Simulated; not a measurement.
## TaN (P-6m2): energy less the reference against strain, fitted and tested on a withheld row

System: TaN (P-6m2), 1 N and 1 Ta in the cell. From the study “TaN (P-6m2) under uniaxial strain along c”.

Method: DFT LDA, scalar-relativistic, plane waves, PAW; PAW set soft_1. Settings shared by all rows: cutoff 420 eV. Spin-orbit coupling is left out, which can matter for the heavy elements here. The PAW files were made for PBE; the program adapts parts of them to the functional of the run, but their partial waves stay those of PBE, an approximation that was not tested in this session. Only the zone centre was solved, so an instability at another wavevector cannot show here.

Stress is positive in compression; energies are extrapolated to zero smearing, and E0 is that at rest; the edges not held and the atoms are relaxed in each cell; all runs use 18×18×16 k points and Methfessel-Paxton smearing of 0.2 eV.

Results; the value marked ? is withheld:

```
strain (%)  energy less the reference (meV/atom)
        -4                                 46.70
        -3                                     ?
        -2                                 11.22
        -1                                  2.73
         0                                  0.00
         1                                  2.68
         2                                 10.49
         3                                 23.13
         4                                 40.36
```

**Question.** What energy less the reference should the row at strain = -3 % hold? Fit a suitable law to the other rows.

**Law.** Counted from rest, the energy starts with the square of the strain, and a cubic term holds the first anharmonic part. In symbols, E = c2 x² + c3 x³, x in %, with energy less the reference in meV/atom.

**Fit.** Least squares on 7 rows gives c2 = 2.72 and c3 = -0.049507.

| strain (%) | computed | fit | computed − fit |
| --- | --- | --- | --- |
| -4 | 46.70 | 46.688 | 0.012 |
| -2 | 11.22 | 11.276 | -0.056 |
| -1 | 2.73 | 2.770 | -0.040 |
| 1 | 2.68 | 2.670 | 0.010 |
| 2 | 10.49 | 10.484 | 0.006 |
| 3 | 23.13 | 23.143 | -0.013 |
| 4 | 40.36 | 40.352 | 0.008 |

The cubic term is negative, so stretching costs less than compression of the same size.

**Prediction.** At strain = -3 % the law predicts 25.817 meV/atom. The computed value is 25.76 meV/atom, 0.057 below the prediction. The row lies between fitted rows, so this is an interpolation. The miss is 2.1 times the rms residual of the fit, 0.027.

Wall times in the study that this comes from, which may hold more runs than are used here (LDA, TaN, 2 atoms, cutoff 420 eV), all on 4 threads of Arm Neoverse V2, shared host:

| run | k-mesh | runs | wall time |
| --- | --- | --- | --- |
| cell relaxation | 9×9×8 | 1 | 2.5 s |
| cell relaxation | 18×18×14 | 1 | 7.4 s |
| cell relaxation | 18×18×16 | 9 | 7.8 to 32 s each |
| DFPT phonons | 18×18×16 | 9 | 19 to 20 s each |

[Logs are printed without paths, hosts, clocks, repeated set-up lines and the standing remarks that a program may print on its own settings, such as how far it seeks lower states.]

[Hosts, paths, dates, database ids (printed as entryN), source tags and the programs' standing remarks are cut or masked in the printed files.]
